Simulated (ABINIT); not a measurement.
# Iridium (Fm-3m): phonons and their coupling to the electrons, part 3 of 5

Wanted: the coupling constant λ of Iridium (Fm-3m) at ambient pressure.

ABINIT 10.8.3; DFT LDA, scalar-relativistic, plane waves, PseudoDojo norm-conserving pseudopotentials.

So far. Step 3 (Relaxation): The volume changes by -1.8 % in this run and stands -1.8 % from the first cell. Step 4 (Ground state): The cell stands at -0.47 GPa: the relaxation ran with a smoothed and higher cutoff, and the difference is a stress of the finite basis. The relaxed cell has a = 3.808 Å (conventional setting).

The database entry behind the starting cell differs from later determinations by our own check (0.1 to 0.3 % short, probably kX units), so it need not match the best structure at ambient conditions.

## 7. Dispersion

anaddb transforms the dynamical matrices to force constants and back along the path; points of the mesh come back as solved, but for the sum rule and, in polar crystals, the LO-TO term at Γ; the rest is interpolation.

anaddb.abi

```
ddb_filepath "all_DDB"
output_file "anaddb.abo"
outdata_prefix "anaddb"
ifcflag 1
ngqpt 4 4 4
nqshft 1
q1shft 0.0 0.0 0.0
asr 1
chneut 0
dipdip 0
dipquad 0
quadquad 0
enunit 0
eivec 0
nph1l 62
qph1l 
    0.0 0.0 0.0 1.0
    0.05 0.0 0.05 1.0
    0.1 0.0 0.1 1.0
    0.15 0.0 0.15 1.0
    0.2 0.0 0.2 1.0
    0.25 0.0 0.25 1.0
    0.3 0.0 0.3 1.0
    0.35 0.0 0.35 1.0
    0.4 0.0 0.4 1.0
    0.45 0.0 0.45 1.0
    0.5 0.0 0.5 1.0
    0.5125 0.025 0.5125 1.0
    0.525 0.05 0.525 1.0
    0.5375 0.075 0.5375 1.0
    0.55 0.1 0.55 1.0
    0.5625 0.125 0.5625 1.0
    0.575 0.15 0.575 1.0
    0.5875 0.175 0.5875 1.0
    0.6 0.2 0.6 1.0
    0.6125 0.225 0.6125 1.0
    0.625 0.25 0.625 1.0
    0.375 0.375 0.75 1.0
    0.3375 0.3375 0.675 1.0
    0.3 0.3 0.6 1.0
    0.2625 0.2625 0.525 1.0
    0.225 0.225 0.45 1.0
    0.1875 0.1875 0.375 1.0
    0.15 0.15 0.3 1.0
    0.1125 0.1125 0.225 1.0
    0.075 0.075 0.15 1.0
    0.0375 0.0375 0.075 1.0
    0.0 0.0 0.0 1.0
    0.05 0.05 0.05 1.0
    0.1 0.1 0.1 1.0
    0.15 0.15 0.15 1.0
    0.2 0.2 0.2 1.0
    0.25 0.25 0.25 1.0
    0.3 0.3 0.3 1.0
    0.35 0.35 0.35 1.0
    0.4 0.4 0.4 1.0
    0.45 0.45 0.45 1.0
    0.5 0.5 0.5 1.0
    0.5 0.475 0.525 1.0
    0.5 0.45 0.55 1.0
    0.5 0.425 0.575 1.0
    0.5 0.4 0.6 1.0
    0.5 0.375 0.625 1.0
    0.5 0.35 0.65 1.0
    0.5 0.325 0.675 1.0
    0.5 0.3 0.7 1.0
    0.5 0.275 0.725 1.0
    0.5 0.25 0.75 1.0
    0.5 0.225 0.725 1.0
    0.5 0.2 0.7 1.0
    0.5 0.175 0.675 1.0
    0.5 0.15 0.65 1.0
    0.5 0.125 0.625 1.0
    0.5 0.1 0.6 1.0
    0.5 0.075 0.575 1.0
    0.5 0.05 0.55 1.0
    0.5 0.025 0.525 1.0
    0.5 0.0 0.5 1.0
```

mrgddb.in

```
all_DDB
merged
8
dfpt_gammao_DDB
dfpt_qo_DS1_DDB
dfpt_qo_DS2_DDB
dfpt_qo_DS3_DDB
dfpt_qo_DS4_DDB
dfpt_qo_DS5_DDB
dfpt_qo_DS6_DDB
dfpt_qo_DS7_DDB
```

On the command line:

```console
$ mrgddb < mrgddb.in > mrgddb.log
$ OMP_NUM_THREADS=1 anaddb anaddb.abi > anaddb.log
```

Numbers of over 12 decimals in the logs are rounded to 6 here.

anaddb.abo, the main output file:

```text
[banners, grids, parts of the stress and lines that vanish by symmetry left out]
-outvars_anaddb: echo values of input variables ----------------------

 Flags :
[...]
Phonon wavevector (reduced coordinates) :  0.00000  0.00000  0.00000
 Phonon energies in Hartree :
[...]
Phonon frequencies in cm-1    :
-  0.000000E+00  0.000000E+00  0.000000E+00
[...]
Phonon wavevector (reduced coordinates) :  0.05000  0.00000  0.05000
 Phonon energies in Hartree :
[...]
Phonon frequencies in cm-1    :
-  2.770059E+01  2.770059E+01  4.813204E+01
[...]
Phonon wavevector (reduced coordinates) :  0.10000  0.00000  0.10000
 Phonon energies in Hartree :
[...]
Phonon frequencies in cm-1    :
-  5.461932E+01  5.461932E+01  9.327587E+01
[...]
Phonon wavevector (reduced coordinates) :  0.15000  0.00000  0.15000
 Phonon energies in Hartree :
[...]
Phonon frequencies in cm-1    :
-  7.972392E+01  7.972392E+01  1.326887E+02
[...]
Phonon wavevector (reduced coordinates) :  0.20000  0.00000  0.20000
 Phonon energies in Hartree :
[...]
Phonon frequencies in cm-1    :
-  1.017907E+02  1.017907E+02  1.642094E+02
  Phonon wavevector (reduced coordinates) :  0.25000  0.00000  0.25000
 Phonon energies in Hartree :
[...]
Phonon frequencies in cm-1    :
-  1.197770E+02  1.197770E+02  1.866630E+02
  Phonon wavevector (reduced coordinates) :  0.30000  0.00000  0.30000
 Phonon energies in Hartree :
[...]
Phonon frequencies in cm-1    :
-  1.332277E+02  1.332277E+02  2.001868E+02
  Phonon wavevector (reduced coordinates) :  0.35000  0.00000  0.35000
 Phonon energies in Hartree :
[...]
Phonon frequencies in cm-1    :
-  1.424111E+02  1.424111E+02  2.062859E+02
  Phonon wavevector (reduced coordinates) :  0.40000  0.00000  0.40000
 Phonon energies in Hartree :
[...]
Phonon frequencies in cm-1    :
-  1.480917E+02  1.480917E+02  2.074999E+02
  Phonon wavevector (reduced coordinates) :  0.45000  0.00000  0.45000
 Phonon energies in Hartree :
[...]
Phonon frequencies in cm-1    :
-  1.511102E+02  1.511102E+02  2.066929E+02
  Phonon wavevector (reduced coordinates) :  0.50000  0.00000  0.50000
 Phonon energies in Hartree :
[...]
Phonon frequencies in cm-1    :
-  1.520500E+02  1.520500E+02  2.061350E+02
  Phonon wavevector (reduced coordinates) :  0.51250  0.02500  0.51250
 Phonon energies in Hartree :
[...]
Phonon frequencies in cm-1    :
-  1.520630E+02  1.524137E+02  2.059315E+02
  Phonon wavevector (reduced coordinates) :  0.52500  0.05000  0.52500
 Phonon energies in Hartree :
[...]
Phonon frequencies in cm-1    :
-  1.520989E+02  1.534851E+02  2.053242E+02
  Phonon wavevector (reduced coordinates) :  0.53750  0.07500  0.53750
 Phonon energies in Hartree :
[...]
Phonon frequencies in cm-1    :
-  1.521487E+02  1.552078E+02  2.043227E+02
[...]
Phonon wavevector (reduced coordinates) :  0.50000  0.17500  0.67500
 Phonon energies in Hartree :
[...]
Phonon frequencies in cm-1    :
-  1.660579E+02  1.663551E+02  1.898127E+02
  Phonon wavevector (reduced coordinates) :  0.50000  0.15000  0.65000
 Phonon energies in Hartree :
[...]
Phonon frequencies in cm-1    :
-  1.626057E+02  1.638536E+02  1.935540E+02
  Phonon wavevector (reduced coordinates) :  0.50000  0.12500  0.62500
 Phonon energies in Hartree :
[...]
Phonon frequencies in cm-1    :
-  1.595283E+02  1.610760E+02  1.970098E+02
  Phonon wavevector (reduced coordinates) :  0.50000  0.10000  0.60000
 Phonon energies in Hartree :
[...]
Phonon frequencies in cm-1    :
-  1.569079E+02  1.582931E+02  2.000701E+02
  Phonon wavevector (reduced coordinates) :  0.50000  0.07500  0.57500
 Phonon energies in Hartree :
[...]
Phonon frequencies in cm-1    :
-  1.548109E+02  1.557779E+02  2.026166E+02
  Phonon wavevector (reduced coordinates) :  0.50000  0.05000  0.55000
 Phonon energies in Hartree :
[...]
Phonon frequencies in cm-1    :
-  1.532852E+02  1.537785E+02  2.045352E+02
  Phonon wavevector (reduced coordinates) :  0.50000  0.02500  0.52500
 Phonon energies in Hartree :
[...]
Phonon frequencies in cm-1    :
-  1.523599E+02  1.524932E+02  2.057294E+02
  Phonon wavevector (reduced coordinates) :  0.50000  0.00000  0.50000
 Phonon energies in Hartree :
[...]
Phonon frequencies in cm-1    :
-  1.520500E+02  1.520500E+02  2.061350E+02
-
```

Run time: 0.58 s. Hardware: 1 thread of Arm Neoverse V2, shared host.

Numbers from this step:

```
lowest frequency on the path : 0 cm⁻¹
```

Anaddb. Phonon branches along the path, in cm⁻¹:

```tsv
point	branch 1	branch 2	branch 3
Γ	0	0	0
halfway	120	120	187
X	152	152	206
halfway	152	160	201
U	151	177	188
jump to K	151	177	188
halfway	110	124	187
Γ	0	0	0
halfway	91	91	176
L	122	122	208
halfway	143	157	197
W	170	178	178
halfway	160	161	197
X	152	152	206
```

The phonon branches as a text plot (rows in cm⁻¹):

```
    204 |       ********                      ********        ***
    195 |               **  ****             *        **     *
    187 |      *          **    *                       *   *
    178 |                 **                *            ***
    169 |               **  *    *                      *****
    161 |    **        *                              **     **
    152 |         ********** **            *         * **      **
    143 |        *          *  *  **                  *
    135 |   *   *            **                     **
    126 |                      **         *       **
    117 |      *                               ***
    109 |                       **            *
    100 |    **                     *        *
     91 |  *                     *          *
     83 |   *                     **     *
     74 |                         **       *
     65 |                                 *
     56 |  *                        **
     48 | *                         *   *
     39 |                                *
     30 | *                          *
     22 |                            *  *
     13 |
      4 |*                            **
         Γ           X  U|K            Γ         L        W     X
```

All branches are real along the path.

## 8. Sums over the zone

Sums over the zone need many more wavevectors than were solved, so the interpolation is sampled on a dense mesh.

anaddb.abi

```
ddb_filepath "all_DDB"
output_file "anaddb.abo"
outdata_prefix "anaddb"
ifcflag 1
ngqpt 4 4 4
nqshft 1
q1shft 0.0 0.0 0.0
asr 1
chneut 0
dipdip 0
dipquad 0
quadquad 0
prtdos 2
ng2qpt 20 20 20
dosdeltae 4.5563e-06
ntemper 11
temperinc 100.0
tempermin 0.0
```

On the command line:

```console
$ OMP_NUM_THREADS=1 anaddb anaddb.abi > anaddb.log
```

anaddb.abo, the main output file:

```text
[banners, grids, parts of the stress and lines that vanish by symmetry left out]
-outvars_anaddb: echo values of input variables ----------------------

 Flags :
     ifcflag         1
 Miscellaneous information :
         asr         1
      chneut         0
 Interatomic Force Constants Inputs :
      dipdip         0
     dipquad         0
    quadquad         0
      ifcana         0
      ifcout         0
 Description of grid 1 :
        brav         1
       ngqpt         4         4         4
      nqshft         1
      q1shft
                     0.00000000E+00  0.00000000E+00  0.00000000E+00
 Phonon DOS information :
   dosdeltae  4.55630000E-06
    dossmear  4.55633525E-06
 Description of grid 2 (Fourier interp. or BZ sampling):
      ng2qpt        20        20        20
      ngrids         4
      q2shft         0.00000000E+00  0.00000000E+00  0.00000000E+00

================================================================================

 read the DDB information and perform some checks

  ==== Info on the Cryst% object ====
 Real(R)+Recip(G) space primitive vectors, cartesian coordinates (Bohr,Bohr^-1):
 R(1)=  0.0000000  3.5976301  3.5976301  G(1)= -0.1389804  0.1389804  0.1389804
 R(2)=  3.5976301  0.0000000  3.5976301  G(2)=  0.1389804 -0.1389804  0.1389804
 R(3)=  3.5976301  3.5976301  0.0000000  G(3)=  0.1389804  0.1389804 -0.1389804
 Unit cell volume ucvol=  9.3127837E+01 bohr^3
 Angles (23,13,12)=  6.00000000E+01  6.00000000E+01  6.00000000E+01 degrees
 Time-reversal symmetry is present
 Reduced atomic positions [iatom, xred, symbol]:
    1)    0.0000000  0.0000000  0.0000000  Ir

 DDB file with 8 blocks has been read.

================================================================================

 Calculation of the interatomic forces

       Homogeneous q point set in the B.Z.
 Grid q points  :       64
  1)   0.00000000E+00  0.00000000E+00  0.00000000E+00
  2)   2.50000000E-01  0.00000000E+00  0.00000000E+00
  3)   5.00000000E-01  0.00000000E+00  0.00000000E+00
  4)  -2.50000000E-01  0.00000000E+00  0.00000000E+00
  5)   0.00000000E+00  2.50000000E-01  0.00000000E+00
  6)   2.50000000E-01  2.50000000E-01  0.00000000E+00
  7)   5.00000000E-01  2.50000000E-01  0.00000000E+00
  8)  -2.50000000E-01  2.50000000E-01  0.00000000E+00
  9)   0.00000000E+00  5.00000000E-01  0.00000000E+00
 10)   2.50000000E-01  5.00000000E-01  0.00000000E+00
 11)   5.00000000E-01  5.00000000E-01  0.00000000E+00
 12)  -2.50000000E-01  5.00000000E-01  0.00000000E+00
 13)   0.00000000E+00 -2.50000000E-01  0.00000000E+00
 14)   2.50000000E-01 -2.50000000E-01  0.00000000E+00
[...]
58)   2.50000000E-01  5.00000000E-01 -2.50000000E-01
 59)   5.00000000E-01  5.00000000E-01 -2.50000000E-01
 60)  -2.50000000E-01  5.00000000E-01 -2.50000000E-01
 61)   0.00000000E+00 -2.50000000E-01 -2.50000000E-01
 62)   2.50000000E-01 -2.50000000E-01 -2.50000000E-01
 63)   5.00000000E-01 -2.50000000E-01 -2.50000000E-01
 64)  -2.50000000E-01 -2.50000000E-01 -2.50000000E-01

 The interatomic forces have been obtained

================================================================================

 Calculation of phonon density of states

 Average speed of sound partial sums:     0.1620897364E-02 (at units)
-                                   =           3.5460 [km/s]

 Debye frequency from partial sums:     0.1393839198E-02 (Ha)
-                                 =     0.9171021358E+01 (THz)
-Debye temperature from partial sums:     0.4401396073E+03 (K)

 Average speed of sound:     0.1783455353E-02 (at units)
-                      =           3.9016 [km/s]

 Debye frequency from DOS:     0.1533625777E-02 (Ha)
-                        =     0.1009077286E+02 (THz)
-Debye temperature from DOS:     0.4842807178E+03 (K)

-
```

Run time: 0.66 s. Hardware: 1 thread.

Numbers from this step:

| Property | Result |
| --- | --- |
| share of modes beyond 3i cm⁻¹ on the dense interpolated mesh | 0 |
| zero-point energy per atom | 28.83 meV |
| heat capacity at 300 K | 23.78 J/(mol atoms K) |
| vibrational entropy at 300 K | 33.66 J/(mol atoms K) |

The phonon density of states has structure finer than the step of the table below, so its rows give means over 10 cm⁻¹, whole bins alone (the curve runs from -30 to 239 cm⁻¹). Peaks (cm⁻¹: height): 152.0: 0.0576, 198.0: 0.0738.

Tetrahedra. Table of phonon density of states by wavenumber; means over each step:

```tsv
wavenumber (cm⁻¹)	phonon density of states (1/cm⁻¹/cell)
0	0
10	1.8e-5
20	9.4e-5
30	3.1e-4
40	6.1e-4
50	0.00105
60	0.00163
70	0.00239
80	0.00352
90	0.00504
100	0.00735
110	0.0111
120	0.0194
130	0.0276
140	0.0333
150	0.0439
160	0.0298
170	0.0196
180	0.00846
190	0.0305
200	0.0505
210	0.00377
220	0
```

Harmonic thermodynamic functions per atom, summed over the density of states scaled to three modes an atom; melting is ignored. Thermodynamic functions:

```tsv
T (K)	F_vib (meV/atom)	S (J/mol-atom/K)	C_V (J/mol-atom/K)
0	28.83	0	0
50	28.56	2.267	6.529
100	25.35	10.39	16.69
200	6.9	24.26	22.43
300	-23.39	33.66	23.78
400	-62.02	40.58	24.28
500	-107	46.02	24.52
600	-157.1	50.51	24.64
700	-211.5	54.31	24.72
800	-269.5	57.62	24.77
900	-330.8	60.54	24.81
1000	-394.9	63.15	24.84
```

At 300 K the heat capacity has reached 95 % of the Dulong-Petit value.

## 9. Levels on a dense mesh

The coupling is a sum over pairs of states at the Fermi level and needs a much denser mesh than the density does.

nscf.abi

```
# bands on a dense mesh
iscf -2
getden_filepath "gso_DEN"
tolwfr 1.0d-16
nbdbuf 2
prtwf 1

# basis, mesh and filling
ecut 30.0
ngkpt 24 24 24
nshiftk 1
shiftk 0.0 0.0 0.0
istwfk *1
occopt 7
tsmear 0.01
nband 15
nstep 100
diemac 1000000.0
prtebands 0
prtgsr 0

# cell and atoms
acell 3*1.0 Angstrom
rprim 
    0.0 1.903783856 1.903783856
    1.903783856 0.0 1.903783856
    1.903783856 1.903783856 0.0
ntypat 1
znucl 77
natom 1
typat 1
xred 
    0.0 0.0 0.0
pp_dirpath "./pseudo"
pseudos "Ir.upf"
```

On the command line:

```console
$ OMP_NUM_THREADS=1 mpirun -n 4 abinit nscf.abi > nscf.log
```

nscf.abo, the main output file:

```text
[banners, grids, parts of the stress and lines that vanish by symmetry left out]
- input  file    -> nscf.abi
- output file    -> nscf.abo
- root for input  files -> nscfi
[...]
Symmetries : space group Fm -3 m (#225); Bravais cF (face-center cubic)
[...]
mpw =         751          nfft =       19683          nkpt =         413
[...]
== DATASET  1 ==================================================================
[...]
cutoff_energies: {ecut:  30.0, pawecutdg:  -1.0, }
[...]
-outvars: echo values of variables after computation
            acell      1.8897261259E+00  1.8897261259E+00  1.8897261259E+00 Bohr
================================================================================
```

Elapsed: 24 s, on 4 MPI ranks.

[end of part 3 of 5]

[Host names and launcher messages were left out of these logs when they were recorded.]

[Logs are printed without paths, hosts, clocks, repeated set-up lines and the standing remarks that a program may print on its own settings, such as how far it seeks lower states.]

[Hosts, paths, dates, database ids (printed as entryN), source tags and the programs' standing remarks are cut or masked in the printed files.]
